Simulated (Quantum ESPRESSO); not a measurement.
# SrO (Fm-3m): phonons by level of theory, part 3 of 4

Wanted: the same phonon run on SrO (Fm-3m) at several levels.

Quantum ESPRESSO 7.5; DFT LDA, scalar-relativistic, plane waves, PseudoDojo norm-conserving pseudopotentials.

So far, mean static dielectric tensor (ions relaxed, fixed cell): step 6 (modes with the sum rule) 18.6.

The database entry behind the starting cell differs from later determinations by our own check (about 0.5 % short), so it need not match the best structure at ambient conditions.

## 9. Ground state, PBE, PseudoDojo NC

Level of this step: DFT PBE, scalar-relativistic, plane waves, PseudoDojo norm-conserving pseudopotentials (Quantum ESPRESSO).

The input, scf.in:

```
&control
   calculation = 'scf'
   prefix = 'x'
   outdir = './tmp'
   pseudo_dir = './pseudo'
   tprnfor = .true.
   tstress = .true.
/
&system
   ibrav = 0
   nat = 2
   ntyp = 2
   ecutwfc = 84.0
   occupations = 'fixed'
   nbnd = 10
/
&electrons
   conv_thr = 1.0d-12
   mixing_beta = 0.7
   electron_maxstep = 100
/
ATOMIC_SPECIES
 Sr     87.6200  Sr.upf
 O      15.9990  O.upf
CELL_PARAMETERS angstrom
     0.000000000    2.595647090    2.595647090
     2.595647090    0.000000000    2.595647090
     2.595647090    2.595647090    0.000000000
ATOMIC_POSITIONS crystal
 Sr     0.500000000   0.500000000   0.500000000
 O      0.000000000   0.000000000   0.000000000
K_POINTS automatic
 6 6 6 0 0 0
```

Started as:

```
> OMP_NUM_THREADS=1 mpirun -n 4 pw.x -nk 4 -in scf.in > scf.out
```

Output:

```text
[banners, grids, parts of the stress and lines that vanish by symmetry left out]
[banner, memory and clock lines left out]
Program PWSCF v.7.5

[...]
kinetic-energy cutoff     =      84.0000  Ry
     charge density cutoff     =     336.0000  Ry
     scf convergence threshold =      1.0E-12
[...]
Exchange-correlation= PBE
                           (   1   4   3   4   0   0   0)
[...]
48 Sym. Ops., with inversion, found
[...]
number of k points=    16
[...]
End of self-consistent calculation
[...]
highest occupied, lowest unoccupied level (ev):     7.7227   11.0557
!    total energy              =    -101.78343990 Ry
[...]
convergence has been achieved in  13 iterations
[...]
atom    1 type  1   force =     0.00000000    0.00000000   -0.00000000
     atom    2 type  2   force =    -0.00000000   -0.00000000    0.00000000
     Total force =     0.000000     Total SCF correction =     0.000000
[...]
total   stress  (Ry/bohr**3)                   (kbar)     P=       -0.23
[...]
XML data file, charge density, pseudopotentials, collected wavefunctions
```

Run time: 8.3 s. Hardware: 4 MPI ranks of Intel Xeon at 2.70GHz, shared host; 32 s of CPU time.

Read from the output:

```
pressure : -0.02300 GPa
```

## 10. Zone-centre response, PBE, PseudoDojo NC

It starts from a fresh copy of the ground state of step 9.

The input, ph.in:

```
phonons
&inputph
   prefix = 'x'
   outdir = './tmp'
   fildyn = 'g.dyn'
   tr2_ph = 1.0d-18
   epsil = .true.
/
0.000000000000 0.000000000000 0.000000000000
```

Started as:

```
> OMP_NUM_THREADS=1 mpirun -n 4 ph.x -nk 4 -in ph.in > ph.out
```

Output:

```text
[banners, grids, parts of the stress and lines that vanish by symmetry left out]
[banner, memory and clock lines left out]
Program PHONON v.7.5

[...]
Exchange-correlation= PBE
                           (   1   4   3   4   0   0   0)
[...]
kinetic-energy cut-off    =      84.0000  Ry
     charge density cut-off    =     336.0000  Ry
     convergence threshold     =      1.0E-18
[...]
Exchange-correlation= PBE
                           (   1   4   3   4   0   0   0)
[...]
q = (   0.0000000   0.0000000   0.0000000 )
     49 Sym.Ops. (with q -> -q+G )
     G cutoff =  409.5421  (  24597 G-vectors)     FFT grid: ( 45, 45, 45)
     number of k points=    16
[...]
Mode symmetry, O_h (m-3m)  point group:
[...]
Dielectric constant
[...]
End of electric fields calculation
          Dielectric constant in cartesian axis
          (       3.782562700      -0.000000000       0.000000000 )
[...]
Ey  (        0.00000        2.43846        0.00000 )
      Ez  (        0.00000       -0.00000        2.43846 )
           atom    2  O     Mean Z*:       -2.44113
      Ex  (       -2.44113       -0.00000       -0.00000 )
      Ey  (       -0.00000       -2.44113       -0.00000 )
      Ez  (        0.00000       -0.00000       -2.44113 )
          Effective charges Sum: Mean:       -0.00267
[...]
Effective charges (d Force / dE) in cartesian axis with asr applied:
           atom    1  Sr    Mean Z*:        2.43980
[...]
atom    2  O     Mean Z*:       -2.43980
[...]
q = (    0.000000000   0.000000000   0.000000000 )
[...]
freq (    1) =       0.144065 [THz] =       4.805481 [cm-1]
     freq (    2) =       0.144065 [THz] =       4.805481 [cm-1]
     freq (    3) =       0.144065 [THz] =       4.805481 [cm-1]
     freq (    4) =       5.699152 [THz] =     190.103259 [cm-1]
     freq (    5) =       5.699152 [THz] =     190.103259 [cm-1]
     freq (    6) =       5.699152 [THz] =     190.103259 [cm-1]
[...]
Mode symmetry, O_h (m-3m)  point group:
     freq (   1-   3) =          4.8  [cm-1]   --> T_1u G_15  G_4- I
     freq (   4-   6) =        190.1  [cm-1]   --> T_1u G_15  G_4- I
```

It took 2 min on 4 MPI ranks.

This step gave:

```yaml
miss_of_the_charge_sum_rule: 0.002670 e
largest_acoustic_frequency_at_the_zone_centre_before_the_sum_rule: 4.81 cm⁻¹
highest_optical_zone_centre_mode_no_lo_to_term: 190.1 cm⁻¹
lowest_optical_zone_centre_mode: 190.1 cm⁻¹
mean_high_frequency_dielectric_constant: 3.783
largest_born_charge_in_size_third_of_the_trace: 2.441 e
```

Born charge (rows field, columns displacement), before the sum rule (e), principal values of the symmetric part by kind of site:

| atom | atoms with these values | low | middle | high | mean |
| --- | --- | --- | --- | --- | --- |
| Sr1 | 1 | 2.44 | 2.44 | 2.44 | 2.44 |
| O2 | 1 | -2.44 | -2.44 | -2.44 | -2.44 |

In full for O2:

```
-2.44  0.00  0.00
 0.00 -2.44  0.00
 0.00  0.00 -2.44
```

The acoustic modes at Γ come out as far as 4.8 cm⁻¹ from zero, where they should vanish, a small numerical error; the Born charges miss their sum rule by 0.0027 e, which is good.

## 11. Zone-centre analysis, PBE, PseudoDojo NC

The input, dynmat.in:

```
&input
   fildyn = 'g.dyn'
   asr = 'simple'
   fileig = 'dynmat.eig'
   lperm = .true.
/
```

Started as:

```
> dynmat.x -in dynmat.in > dynmat.out
```

Output:

```text
[banners, grids, parts of the stress and lines that vanish by symmetry left out]
[banner, memory and clock lines left out]
Program DYNMAT v.7.5

     Reading Dynamical Matrix from file g.dyn
     ...Force constants read
     ...epsilon and Z* read
     A direction for q was not specified:TO-LO splitting will be absent

     Polarizability (A^3 units)
     multiply by 0.518801 for Clausius-Mossotti correction
         7.744654    0.000000    0.000000
        -0.000000    7.744654    0.000000
[...]
IR activities are in (D/A)^2/amu units

# mode   [cm-1]    [THz]      IR
    1      0.00    0.0000    0.0000
    2      0.00    0.0000    0.0000
    3      0.00    0.0000    0.0000
    4    189.76    5.6888   10.1512
    5    189.76    5.6888   10.1512
    6    189.76    5.6888   10.1512

Electronic dielectric permittivity tensor (relative, adimensional)
[...]
... with zone-center polar mode contributions
[...]
0.000000   20.973545    0.000000
         0.000000    0.000000   20.973545
```

Run time: 0.73 s. Hardware: 1 thread.

Numbers from this step:

```yaml
highest_optical_zone_centre_mode_no_lo_to_term: 189.8 cm⁻¹
lowest_optical_zone_centre_mode: 189.8 cm⁻¹
mean_static_dielectric_constant: 20.97
```

Unit eigenvectors of the mass-weighted matrix after the sum rule; no LO-TO term. Modes at Γ, with each element's share of the kinetic energy:

| mode | frequency (cm⁻¹) | symmetry | Sr % | O % |
| --- | --- | --- | --- | --- |
| 1 | 0.0 | acoustic | 85 | 15 |
| 2 | 0.0 | acoustic | 85 | 15 |
| 3 | 0.0 | acoustic | 85 | 15 |
| 4 | 189.8 | T1u | 15 | 85 |
| 5 | 189.8 | T1u | 15 | 85 |
| 6 | 189.8 | T1u | 15 | 85 |

With PBE and PseudoDojo NC the highest optical mode lies at 190 cm⁻¹, -12.3 % from the first level, in a cell 7.9 % larger.

## 12. A frozen mode, PBE, PseudoDojo NC

The atoms are moved along one mode, by 0.015 Å at most in any Cartesian component, and the restoring forces give its frequency without the response code: a check of the response kernel of this functional.

The input, frozen.in:

```
&control
   calculation = 'scf'
   prefix = 'x'
   outdir = './tmp'
   pseudo_dir = './pseudo'
   tprnfor = .true.
/
&system
   ibrav = 0
   nat = 2
   ntyp = 2
   ecutwfc = 84.0
   occupations = 'fixed'
   nbnd = 10
/
&electrons
   conv_thr = 1.0d-11
   mixing_beta = 0.7
   electron_maxstep = 100
/
ATOMIC_SPECIES
 Sr     87.6200  Sr.upf
 O      15.9990  O.upf
CELL_PARAMETERS angstrom
     0.000000000    2.595647090    2.595647090
     2.595647090    0.000000000    2.595647090
     2.595647090    2.595647090    0.000000000
ATOMIC_POSITIONS crystal
 Sr     0.500527526   0.499472474   0.499472474
 O     -0.002889453   0.002889453   0.002889453
K_POINTS automatic
 6 6 6 0 0 0
```

Started as:

```
> OMP_NUM_THREADS=1 mpirun -n 4 pw.x -nk 4 -in frozen.in > frozen.out
```

Output:

```text
[banners, grids, parts of the stress and lines that vanish by symmetry left out]
[banner, memory and clock lines left out]
Program PWSCF v.7.5

     Message from routine setup:
     using ibrav=0 with symmetry is DISCOURAGED, use correct ibrav instead

     G-vector sticks info

     bravais-lattice index     =            0
     lattice parameter (alat)  =       6.9368  a.u.
     unit-cell volume          =     236.0280 (a.u.)^3
     number of atoms/cell      =            2
     number of atomic types    =            2
     number of electrons       =        16.00
     number of Kohn-Sham states=           10
     kinetic-energy cutoff     =      84.0000  Ry
     charge density cutoff     =     336.0000  Ry
     scf convergence threshold =      1.0E-11
     mixing beta               =       0.7000
     number of iterations used =            8  plain     mixing
     Exchange-correlation= PBE
                           (   1   4   3   4   0   0   0)

     celldm(1)=   6.936805  celldm(2)=   0.000000  celldm(3)=   0.000000
     celldm(4)=   0.000000  celldm(5)=   0.000000  celldm(6)=   0.000000

     crystal axes: (cart. coord. in units of alat)
               a(1) = (   0.000000   0.707107   0.707107 )
               a(2) = (   0.707107   0.000000   0.707107 )
               a(3) = (   0.707107   0.707107   0.000000 )

     reciprocal axes: (cart. coord. in units 2 pi/alat)
               b(1) = ( -0.707107  0.707107  0.707107 )
               b(2) = (  0.707107 -0.707107  0.707107 )
               b(3) = (  0.707107  0.707107 -0.707107 )

     PseudoPot. # 1 for Sr read from file:
     ./pseudo/Sr.upf
     Pseudo is Norm-conserving + core correction, Zval = 10.0
     Using radial grid of 1834 points,  6 beta functions with:
                l(1) =   0
                l(2) =   0
                l(3) =   1
                l(4) =   1
                l(5) =   2
                l(6) =   2

     PseudoPot. # 2 for O  read from file:
     ./pseudo/O.upf
     Pseudo is Norm-conserving + core correction, Zval =  6.0
     Using radial grid of  936 points,  5 beta functions with:
                l(1) =   0
                l(2) =   0
                l(3) =   1
                l(4) =   1
                l(5) =   2

     atomic species   valence    mass     pseudopotential
     Sr               10.00    87.62000     Sr( 1.00)
     O                 6.00    15.99900     O ( 1.00)

      8 Sym. Ops. (no inversion) found

   Cartesian axes

     site n.     atom                  positions (alat units)
         1        Sr     tau(   1) = (   0.7063607   0.7071068   0.7071068  )
         2        O      tau(   2) = (   0.0040863   0.0000000  -0.0000000  )

     number of k points=    30
                       cart. coord. in units 2pi/alat
        k(    1) = (   0.0000000   0.0000000   0.0000000), wk =   0.0092593
        k(    2) = (   0.1178511   0.1178511  -0.1178511), wk =   0.0740741
        k(    3) = (   0.2357023   0.2357023  -0.2357023), wk =   0.0740741
        [... further k-points left out ...]

     Dense  grid:    24597 G-vectors     FFT dimensions: (  45,  45,  45)

     Initial potential from superposition of free atoms

     starting charge      15.9917, renormalised to      16.0000
     Starting wfcs are    9 randomized atomic wfcs +    1 random wfcs

     per-process dynamical memory:    24.5 Mb

     Self-consistent Calculation

     iteration #  1     ecut=    84.00 Ry     beta= 0.70
     Davidson diagonalization with overlap
     ethr =  1.00E-02,  avg # of iterations =  5.9

     total energy              =    -101.44462002 Ry
     estimated scf accuracy    <       0.64494526 Ry

     iteration #  2     ecut=    84.00 Ry     beta= 0.70
     Davidson diagonalization with overlap
     ethr =  4.03E-03,  avg # of iterations =  4.0

     total energy              =    -101.37775323 Ry
     estimated scf accuracy    <       2.14469500 Ry

     iteration #  3     ecut=    84.00 Ry     beta= 0.70
     Davidson diagonalization with overlap
     ethr =  4.03E-03,  avg # of iterations =  3.3

     total energy              =    -101.78063227 Ry
     estimated scf accuracy    <       0.01310524 Ry

     iteration #  4     ecut=    84.00 Ry     beta= 0.70
     Davidson diagonalization with overlap
     ethr =  8.19E-05,  avg # of iterations =  2.6

     total energy              =    -101.78331622 Ry
     estimated scf accuracy    <       0.00071990 Ry

     iteration #  5     ecut=    84.00 Ry     beta= 0.70
     Davidson diagonalization with overlap
     ethr =  4.50E-06,  avg # of iterations =  4.2

     total energy              =    -101.78340871 Ry
     estimated scf accuracy    <       0.00005821 Ry

     iteration #  6     ecut=    84.00 Ry     beta= 0.70
     Davidson diagonalization with overlap
     ethr =  3.64E-07,  avg # of iterations =  2.4

     total energy              =    -101.78341748 Ry
     estimated scf accuracy    <       0.00000450 Ry

     iteration #  7     ecut=    84.00 Ry     beta= 0.70
     Davidson diagonalization with overlap
     ethr =  2.81E-08,  avg # of iterations =  3.4

     total energy              =    -101.78341915 Ry
     estimated scf accuracy    <       0.00000099 Ry

     iteration #  8     ecut=    84.00 Ry     beta= 0.70
     Davidson diagonalization with overlap
     ethr =  6.17E-09,  avg # of iterations =  1.0

     total energy              =    -101.78341903 Ry
     estimated scf accuracy    <       0.00000049 Ry

     iteration #  9     ecut=    84.00 Ry     beta= 0.70
     Davidson diagonalization with overlap
     ethr =  3.07E-09,  avg # of iterations =  2.0

     total energy              =    -101.78341906 Ry
     estimated scf accuracy    <       0.00000004 Ry

     iteration # 10     ecut=    84.00 Ry     beta= 0.70
     Davidson diagonalization with overlap
     ethr =  2.29E-10,  avg # of iterations =  3.4

     total energy              =    -101.78341908 Ry
     estimated scf accuracy    <          2.4E-09 Ry

     iteration # 11     ecut=    84.00 Ry     beta= 0.70
     Davidson diagonalization with overlap
     ethr =  1.48E-11,  avg # of iterations =  2.0

     total energy              =    -101.78341908 Ry
     estimated scf accuracy    <          4.3E-11 Ry

     iteration # 12     ecut=    84.00 Ry     beta= 0.70
     Davidson diagonalization with overlap
     ethr =  2.71E-13,  avg # of iterations =  3.6

     total energy              =    -101.78341908 Ry
     estimated scf accuracy    <          1.9E-11 Ry

     iteration # 13     ecut=    84.00 Ry     beta= 0.70
     Davidson diagonalization with overlap
     ethr =  1.17E-13,  avg # of iterations =  2.1

     End of self-consistent calculation

          k = 0.0000 0.0000 0.0000 (  3119 PWs)   bands (ev):

   -24.7019  -7.2667  -6.3639  -6.3639  -6.3630   7.7219   7.7219   7.7220
    11.5364  13.9256

          k = 0.1179 0.1179-0.1179 (  3077 PWs)   bands (ev):

   -24.6719  -7.8273  -6.3835  -6.3834  -5.8782   7.0240   7.4196   7.4202
    12.6643  13.7090

     [... levels at further k-points left out ...]

     highest occupied, lowest unoccupied level (ev):     7.7220   11.0557

!    total energy              =    -101.78341908 Ry
     estimated scf accuracy    <          1.3E-12 Ry

     The total energy is the sum of the following terms:
     one-electron contribution =     -16.60562532 Ry
     hartree contribution      =      16.97479731 Ry
     xc contribution           =     -25.26289722 Ry
     ewald contribution        =     -76.88969384 Ry

     convergence has been achieved in  13 iterations

     Forces acting on atoms (cartesian axes, Ry/au):

     atom    1 type  1   force =     0.00124193   -0.00000000    0.00000000
     atom    2 type  2   force =    -0.00124193    0.00000000   -0.00000000

     Total force =     0.001756     Total SCF correction =     0.000000

     XML data file, charge density, pseudopotentials, collected wavefunctions
```

Run time: 13 s. Hardware: 4 MPI ranks; 52 s of CPU time.

This step gave:

| Property | Result |
| --- | --- |
| gap on the k-mesh | 3.334 eV |
| frequency from the forces | 190.2 cm⁻¹ |
| frequency from linear response | 189.8 cm⁻¹ |

The forces give 190.2 cm⁻¹ against 189.8 cm⁻¹ from linear response after the sum rule.

## 13. Modes along a direction of q (0 0 1)

The input, dynmat.in:

```
&input
   fildyn = 'g.dyn'
   asr = 'simple'
   fileig = 'dynmat.eig'
   q(1) = 0.0
   q(2) = 0.0
   q(3) = 1.0
/
```

Started as:

```
> dynmat.x -in dynmat.in > dynmat.out
```

Output:

```text
[banner, memory and clock lines left out]
Program DYNMAT v.7.5

     Reading Dynamical Matrix from file g.dyn
     ...Force constants read
     ...epsilon and Z* read

     Polarizability (A^3 units)
     multiply by 0.518801 for Clausius-Mossotti correction
         7.744654    0.000000    0.000000
        -0.000000    7.744654    0.000000
         0.000000    0.000000    7.744654

     IR activities are in (D/A)^2/amu units

# mode   [cm-1]    [THz]      IR
    1     -0.00   -0.0000    0.0000
    2      0.00    0.0000    0.0000
    3      0.00    0.0000    0.0000
    4    189.76    5.6888   10.1512
    5    189.76    5.6888   10.1512
    6    446.83   13.3957   10.1512
```

The job ended after 0.76 s (1 thread).

Read from the output:

```yaml
highest_mode_moved_by_the_lo_to_term: 446.8 cm⁻¹
```

Zone-centre frequencies as printed; negative means imaginary. Modes:

| mode | frequency (cm⁻¹) |
| --- | --- |
| 1 | 0 |
| 2 | 0 |
| 3 | 0 |
| 4 | 189.8 |
| 5 | 189.8 |
| 6 | 446.8 |

The field moves one mode, from 190 to 447 cm⁻¹; the others stay.

## 14. Relaxing the cell and atoms, PBEsol, PseudoDojo NC

The potential files change with the level, under the same file names as before.

This step: DFT PBEsol, scalar-relativistic, plane waves, PseudoDojo norm-conserving pseudopotentials (Quantum ESPRESSO 7.5).

The input, relax.in:

```
&control
   calculation = 'vc-relax'
   prefix = 'x'
   outdir = './tmp'
   pseudo_dir = './pseudo'
   tprnfor = .true.
   tstress = .true.
   forc_conv_thr = 2.0d-05
   etot_conv_thr = 1.0d-07
   nstep = 40
/
&system
   ibrav = 0
   nat = 2
   ntyp = 2
   ecutwfc = 101
   occupations = 'fixed'
   nbnd = 10
/
&electrons
   conv_thr = 1.0d-11
   mixing_beta = 0.7
   electron_maxstep = 100
/
&ions
/
&cell
   press_conv_thr = 0.2
/
ATOMIC_SPECIES
 Sr     87.6200  Sr.upf
 O      15.9990  O.upf
CELL_PARAMETERS angstrom
     0.000000000    2.530523872    2.530523872
     2.530523872    0.000000000    2.530523872
     2.530523872    2.530523872    0.000000000
ATOMIC_POSITIONS crystal
 Sr     0.500000000   0.500000000   0.500000000
 O      0.000000000   0.000000000   0.000000000
K_POINTS automatic
 6 6 6 0 0 0
```

Started as:

```
> OMP_NUM_THREADS=1 mpirun -n 4 pw.x -nk 4 -in relax.in > relax.out
```

Output:

```text
[banners, grids, parts of the stress and lines that vanish by symmetry left out]
[banner, memory and clock lines left out]
Program PWSCF v.7.5

[...]
kinetic-energy cutoff     =     101.0000  Ry
     charge density cutoff     =     404.0000  Ry
     scf convergence threshold =      1.0E-11
[...]
energy convergence thresh.=      1.0E-07
     force convergence thresh. =      2.0E-05
     press convergence thresh. =      2.0E-01
     Exchange-correlation= PBESOL
                           (   1   4  10   8   0   0   0)
[...]
48 Sym. Ops., with inversion, found
[...]
number of k points=    16
[...]
End of self-consistent calculation
[...]
highest occupied, lowest unoccupied level (ev):     8.3980   11.5749
!    total energy              =    -101.61880753 Ry
[...]
convergence has been achieved in  13 iterations
[...]
kinetic-energy cutoff     =     101.0000  Ry
     charge density cutoff     =     404.0000  Ry
     scf convergence threshold =      1.0E-13
[...]
press convergence thresh. =      2.0E-01
     Exchange-correlation= PBESOL
                           (   1   4  10   8   0   0   0)
[...]
48 Sym. Ops., with inversion, found
[...]
number of k points=    16
[...]
End of self-consistent calculation
[...]
highest occupied, lowest unoccupied level (ev):     8.0076   11.2103
!    total energy              =    -101.61968152 Ry
[...]
convergence has been achieved in  16 iterations
[...]
atom    1 type  1   force =    -0.00000000    0.00000000    0.00000000
     atom    2 type  2   force =     0.00000000    0.00000000    0.00000000
     Total force =     0.000000     Total SCF correction =     0.000000
[...]
total   stress  (Ry/bohr**3)                   (kbar)     P=        0.01
[...]
XML data file, charge density, pseudopotentials, collected wavefunctions
```

The job ended after 25 s (4 MPI ranks).

Relaxation path:

| step | energy less that of the first step (eV) | largest force (eV/Å) | pressure (GPa) | volume (Å³) |
| --- | --- | --- | --- | --- |
| 1 | 0.0000 | 0.0000 | 3.48 | 32.41 |
| 2 | -0.0091 | 0.0000 | 1.61 | 32.99 |
| 3 | -0.0119 | 0.0000 | 0.09 | 33.50 |
| 4 | -0.0119 | 0.0000 | 0.00 | 33.54 |
| 5 | -0.0119 | 0.0000 | 0.00 | 33.54 |
| 6 | -0.0119 | 0.0000 | 0.00 | 33.54 |

| conventional cell, symmetrised | before | after | change |
| --- | --- | --- | --- |
| a (Å) | 5.061 | 5.119 | +1.1 % |
| b (Å) | 5.061 | 5.119 | +1.1 % |
| c (Å) | 5.061 | 5.119 | +1.1 % |
| volume (Å³/atom) | 16.20 | 16.77 | +3.5 % |

The relaxed structure:

```xyz
2
Lattice="0.0000 2.5595 2.5595 2.5595 0.0000 2.5595 2.5595 2.5595 0.0000" Properties=species:S:1:pos:R:3 pbc="T T T"
Sr    2.5595    2.5595    2.5595
O     0.0000    0.0000    0.0000
```

Read from the output:

```
volume per atom   : 16.77 Å³
pressure          : 0.001 GPa
gap on the k-mesh : 3.203 eV
```

The volume changes by +3.5 % from the cell with which this run began.

(Part 3 of 4 ends here.)

[Host names and launcher messages were left out of these logs when they were recorded.]

[Logs are printed without paths, hosts, clocks, repeated set-up lines and the standing remarks that a program may print on its own settings, such as how far it seeks lower states.]

[Hosts, paths, dates, database ids (printed as entryN), source tags and the programs' standing remarks are cut or masked in the printed files.]
